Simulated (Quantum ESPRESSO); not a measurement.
## Ni3Sn2S2: parallel and opposed starts

Wanted: the moments of Ni3Sn2S2 and the energy of each order that was tried.

Main program and level: Quantum ESPRESSO 7.5; PBEsol; plane waves with GBRV 1.5 PBEsol potentials, no spin-orbit coupling.

## 1. Starting point

The structure is trigonal, space group R-3m (No. 166). Conventional cell: a = 5.459 Å, b = 5.459 Å, c = 13.169 Å, α = 90.00°, β = 90.00°, γ = 120.00°. Nearest to Ni lie 2 S at 2.22 Å. Sn has 6 Ni at 2.70 Å and 6 S at 3.22 Å nearest. Nearest to Sn lie 6 Ni at 2.73 Å and 2 S at 2.83 Å. S has 3 Ni at 2.22 Å and 4 Sn at 2.83 to 3.22 Å nearest. Farther neighbours and most contacts between anions are not listed.

Coordinates:

```cif
data_structure
_symmetry_space_group_name_H-M 'P 1'
_symmetry_Int_Tables_number 1
_cell_length_a 5.4040
_cell_length_b 5.4040
_cell_length_c 5.4040
_cell_angle_alpha 60.680
_cell_angle_beta 60.680
_cell_angle_gamma 60.680
_cell_volume 113.30
loop_
_atom_site_label
_atom_site_type_symbol
_atom_site_fract_x
_atom_site_fract_y
_atom_site_fract_z
_atom_site_occupancy
Ni1 Ni 0.00000 0.50000 0.50000 1
Ni2 Ni 0.50000 0.00000 0.50000 1
Ni3 Ni 0.50000 0.50000 0.00000 1
Sn4 Sn 0.50000 0.50000 0.50000 1
Sn5 Sn 0.00000 0.00000 0.00000 1
S6 S 0.21500 0.21500 0.21500 1
S7 S 0.78500 0.78500 0.78500 1
```

The cell comes from the Crystallography Open Database.

## 2. Run 1, typed as ferro +++

The signs are those of the starting moments on the seeded atoms, the atoms that are given a moment.

Contents of pw.in:

```
&CONTROL
  calculation = 'scf'
  prefix = 'pwscf'
  outdir = './tmp'
  pseudo_dir = './pseudo'
  disk_io = 'nowf'
/
&SYSTEM
  ibrav = 0
  nat = 7
  ntyp = 3
  ecutwfc = 40
  ecutrho = 280
  nbnd = 61
  occupations = 'smearing'
  smearing = 'fd'
  degauss = 0.00734986
  nspin = 2
  starting_magnetization(1) = 0.0556
  starting_magnetization(2) = 0
  starting_magnetization(3) = 0
/
&ELECTRONS
  conv_thr = 1.4d-08
  electron_maxstep = 150
  mixing_beta = 0.3
/
ATOMIC_SPECIES
Ni     58.6934 ni_pbesol_v1.4.uspp.F.UPF
Sn    118.7100 sn_pbesol_v1.4.uspp.F.UPF
S      32.0600 s_pbesol_v1.4.uspp.F.UPF
CELL_PARAMETERS angstrom
   2.7297239500    1.5760068573    4.3895359142
  -2.7297239500    1.5760068573    4.3895359142
   0.0000000000   -3.1520137147    4.3895359142
ATOMIC_POSITIONS crystal
Ni      0.0000000000    0.5000000000    0.5000000000
Ni      0.5000000000    0.0000000000    0.5000000000
Ni      0.5000000000    0.5000000000    0.0000000000
Sn      0.5000000000    0.5000000000    0.5000000000
Sn      0.0000000000    0.0000000000    0.0000000000
S       0.2150000000    0.2150000000    0.2150000000
S       0.7850000000    0.7850000000    0.7850000000
K_POINTS automatic
6 6 6 0 0 0
```

Run with:

```console
> OMP_NUM_THREADS=1 mpirun -n 4 pw.x -nk 4 -in pw.in > pw.out
```

The program printed:

```text
Program PWSCF v.7.5 starts

     Message from routine setup:
     using ibrav=0 with symmetry is DISCOURAGED, use correct ibrav instead

     K-points division:     npool     =       4
     Subspace diagonalization in iterative solution of the eigenvalue problem:

     G-vector sticks info
     --------------------
     sticks:   dense  smooth     PW     G-vecs:    dense   smooth      PW
     Sum        2033    1155    349                60567    26127    4297

     Using Slab Decomposition

     bravais-lattice index     =            0
     lattice parameter (alat)  =      10.2121  a.u.
     unit-cell volume          =     764.6158 (a.u.)^3
     number of atoms/cell      =            7
     number of atomic types    =            3
     number of electrons       =        94.00
     number of Kohn-Sham states=           61
     kinetic-energy cutoff     =      40.0000  Ry
     charge density cutoff     =     280.0000  Ry
     scf convergence threshold =      1.4E-08
     mixing beta               =       0.3000
     number of iterations used =            8  plain     mixing
     Exchange-correlation= SLA  PW   PSX  PSC
                           (   1   4  10   8   0   0   0)

     celldm(1)=  10.212080  celldm(2)=   0.000000  celldm(3)=   0.000000
     celldm(4)=   0.000000  celldm(5)=   0.000000  celldm(6)=   0.000000

     crystal axes: (cart. coord. in units of alat)
               a(1) = (   0.505130   0.291637   0.812275 )
               a(2) = (  -0.505130   0.291637   0.812275 )
               a(3) = (   0.000000  -0.583274   0.812275 )

     reciprocal axes: (cart. coord. in units 2 pi/alat)
               b(1) = (  0.989844  0.571487  0.410370 )
               b(2) = ( -0.989844  0.571487  0.410370 )
               b(3) = (  0.000000 -1.142973  0.410370 )

     PseudoPot. # 1 for Ni read from file:
     ni_pbesol_v1.4.uspp.F.UPF
     Pseudo is Ultrasoft + core correction, Zval = 18.0
     Generated by new atomic code, or converted to UPF format
     Using radial grid of  865 points,  6 beta functions with:
                l(1) =   0
                l(2) =   0
                l(3) =   1
                l(4) =   1
                l(5) =   2
                l(6) =   2
     Q(r) pseudized with 10 coefficients,  rinner =    0.980   0.980   0.980
                                                       0.980   0.980

     PseudoPot. # 2 for Sn read from file:
     sn_pbesol_v1.4.uspp.F.UPF
     Pseudo is Ultrasoft + core correction, Zval = 14.0
     Generated by new atomic code, or converted to UPF format
     Using radial grid of  891 points,  6 beta functions with:
                l(1) =   0
                l(2) =   0
                l(3) =   1
                l(4) =   1
                l(5) =   2
                l(6) =   2
     Q(r) pseudized with  8 coefficients,  rinner =    1.350   1.350   1.350
                                                       1.350   1.350

     PseudoPot. # 3 for S  read from file:
     s_pbesol_v1.4.uspp.F.UPF
     Pseudo is Ultrasoft + core correction, Zval =  6.0
     Generated by new atomic code, or converted to UPF format
     Using radial grid of  907 points,  6 beta functions with:
                l(1) =   0
                l(2) =   0
                l(3) =   1
                l(4) =   1
                l(5) =   2
                l(6) =   2
     Q(r) pseudized with  8 coefficients,  rinner =    1.300   1.300   1.300
                                                       1.300   1.300

     atomic species   valence    mass     pseudopotential
     Ni               18.00    58.69340     Ni( 1.00)
     Sn               14.00   118.71000     Sn( 1.00)
     S                 6.00    32.06000     S ( 1.00)

     Starting magnetic structure
     atomic species   magnetization
     Ni              0.056
     Sn              0.000
     S               0.000

     12 Sym. Ops., with inversion, found

   Cartesian axes

     site n.     atom                  positions (alat units)
         1        Ni     tau(   1) = (  -0.2525651  -0.1458185   0.8122753  )
         2        Ni     tau(   2) = (   0.2525651  -0.1458185   0.8122753  )
         3        Ni     tau(   3) = (   0.0000000   0.2916371   0.8122753  )
         4        Sn     tau(   4) = (   0.0000000  -0.0000000   1.2184130  )
         5        Sn     tau(   5) = (   0.0000000   0.0000000   0.0000000  )
         6        S      tau(   6) = (   0.0000000  -0.0000000   0.5239176  )
         7        S      tau(   7) = (   0.0000000  -0.0000000   1.9129084  )

     number of k points=    32  Fermi-Dirac smearing, width (Ry)=  0.0073
                       cart. coord. in units 2pi/alat
        k(    1) = (   0.0000000   0.0000000   0.0000000), wk =   0.0046296
        k(    2) = (   0.0000000  -0.1904955   0.0683950), wk =   0.0277778
        k(    3) = (   0.0000000  -0.3809910   0.1367900), wk =   0.0277778
        k(    4) = (   0.0000000   0.5714865  -0.2051849), wk =   0.0138889
        k(    5) = (  -0.1649739  -0.0952478   0.1367900), wk =   0.0277778
        [... 27 further k-points ...]

     Dense  grid:    60567 G-vectors     FFT dimensions: (  60,  60,  60)

     Smooth grid:    26127 G-vectors     FFT dimensions: (  45,  45,  45)

     Check: negative core charge=   -0.000007
     Generating pointlists ...
     new r_m :   0.1692 (alat units)  1.7276 (a.u.) for type    1
     new r_m :   0.2062 (alat units)  2.1062 (a.u.) for type    2
     new r_m :   0.1692 (alat units)  1.7276 (a.u.) for type    3

     Initial potential from superposition of free atoms

     starting charge      85.9998, renormalised to      94.0000
     Starting wfcs are   65 randomized atomic wfcs

     Self-consistent Calculation

     iteration #  1     ecut=    40.00 Ry     beta= 0.30
     Davidson diagonalization with overlap
     ethr =  1.00E-02,  avg # of iterations =  7.7

     total energy              =   -1345.70479818 Ry
     estimated scf accuracy    <     152.73691183 Ry

     total magnetization       =     0.34 Bohr mag/cell
     absolute magnetization    =     0.43 Bohr mag/cell

     iteration #  2     ecut=    40.00 Ry     beta= 0.30
     Davidson diagonalization with overlap
     ethr =  1.00E-02,  avg # of iterations =  3.4

     total energy              =   -1394.06626670 Ry
     estimated scf accuracy    <      70.63369010 Ry

     total magnetization       =     0.15 Bohr mag/cell
     absolute magnetization    =     0.17 Bohr mag/cell

     iteration #  3     ecut=    40.00 Ry     beta= 0.30
     Davidson diagonalization with overlap
     ethr =  1.00E-02,  avg # of iterations =  2.0

     total energy              =   -1392.34610997 Ry
     estimated scf accuracy    <      14.44455786 Ry

     total magnetization       =     0.08 Bohr mag/cell
     absolute magnetization    =     0.19 Bohr mag/cell

     [... further iterations left out ...]

     iteration # 14     ecut=    40.00 Ry     beta= 0.30
     Davidson diagonalization with overlap
     ethr =  4.82E-08,  avg # of iterations =  1.4

     total energy              =   -1395.32141228 Ry
     estimated scf accuracy    <       0.00000046 Ry

     total magnetization       =     0.00 Bohr mag/cell
     absolute magnetization    =     0.00 Bohr mag/cell

     iteration # 15     ecut=    40.00 Ry     beta= 0.30
     Davidson diagonalization with overlap
     ethr =  4.86E-10,  avg # of iterations =  5.4

     total energy              =   -1395.32141260 Ry
     estimated scf accuracy    <       0.00000061 Ry

     total magnetization       =     0.00 Bohr mag/cell
     absolute magnetization    =     0.00 Bohr mag/cell

     iteration # 16     ecut=    40.00 Ry     beta= 0.30
     Davidson diagonalization with overlap
     ethr =  4.86E-10,  avg # of iterations =  2.0

     total energy              =   -1395.32141275 Ry
     estimated scf accuracy    <       0.00000002 Ry

     total magnetization       =     0.00 Bohr mag/cell
     absolute magnetization    =     0.00 Bohr mag/cell

     iteration # 17     ecut=    40.00 Ry     beta= 0.30
     Davidson diagonalization with overlap
     ethr =  1.63E-11,  avg # of iterations =  3.6

     Magnetic moment per site  (integrated on atomic sphere of radius R)
     atom   1 (R=0.169)  charge= 16.1271  magn=  0.0001
     atom   2 (R=0.169)  charge= 16.1271  magn=  0.0001
     atom   3 (R=0.169)  charge= 16.1271  magn=  0.0001
     atom   4 (R=0.206)  charge= 11.4020  magn=  0.0000
     atom   5 (R=0.206)  charge= 11.4125  magn= -0.0000
     atom   6 (R=0.169)  charge=  3.5478  magn=  0.0000
     atom   7 (R=0.169)  charge=  3.5478  magn=  0.0000

     End of self-consistent calculation

     [... lines left out ...]
     the Fermi energy is    13.0858 ev

!    total energy              =   -1395.32141280 Ry
     estimated scf accuracy    <          2.8E-09 Ry
     smearing contrib. (-TS)   =      -0.00884614 Ry
     internal energy E=F+TS    =   -1395.31256667 Ry

     The total energy is F=E-TS. E is the sum of the following terms:
     one-electron contribution =    -952.89562398 Ry
     hartree contribution      =     532.80030908 Ry
     xc contribution           =    -207.78607464 Ry
     ewald contribution        =    -767.43117712 Ry

     total magnetization       =     0.00 Bohr mag/cell
     absolute magnetization    =     0.00 Bohr mag/cell

     convergence has been achieved in  17 iterations

=------------------------------------------------------------------------------=
   JOB DONE.
=------------------------------------------------------------------------------=
```

The job ended after 2.7 min (4 MPI ranks of Arm Neoverse V1, shared host; peak memory 0.8 GiB).

Spin moment in the atom's sphere by atom:

```csv
atom,spin moment in the atom's sphere (μB)
Ni1,0.0001
Ni2,0.0001
Ni3,0.0001
Sn4,0.0000
Sn5,0.0000
S6,0.0000
S7,0.0000
```

Numbers from this step:

- smearing term TS: 0.1204 eV
- magnetization: 0 μB
- absolute magnetization: 0 μB
- final state: non-magnetic

[end of part 1 of 2]

[Logs and program files are shortened in this print: banners, set-up blocks, solver, clock and traceback lines can be left out without a mark of their own.]

[Logs are printed without paths, hosts, clocks, repeated set-up lines and the standing remarks that a program may print on its own settings, such as how far it seeks lower states.]

[Hosts, paths, dates, database ids (printed as entryN), source tags and the programs' standing remarks are cut or masked in the printed files.]

[Where a cell is said to come from a database of computed structures, the database is the Materials Project.]
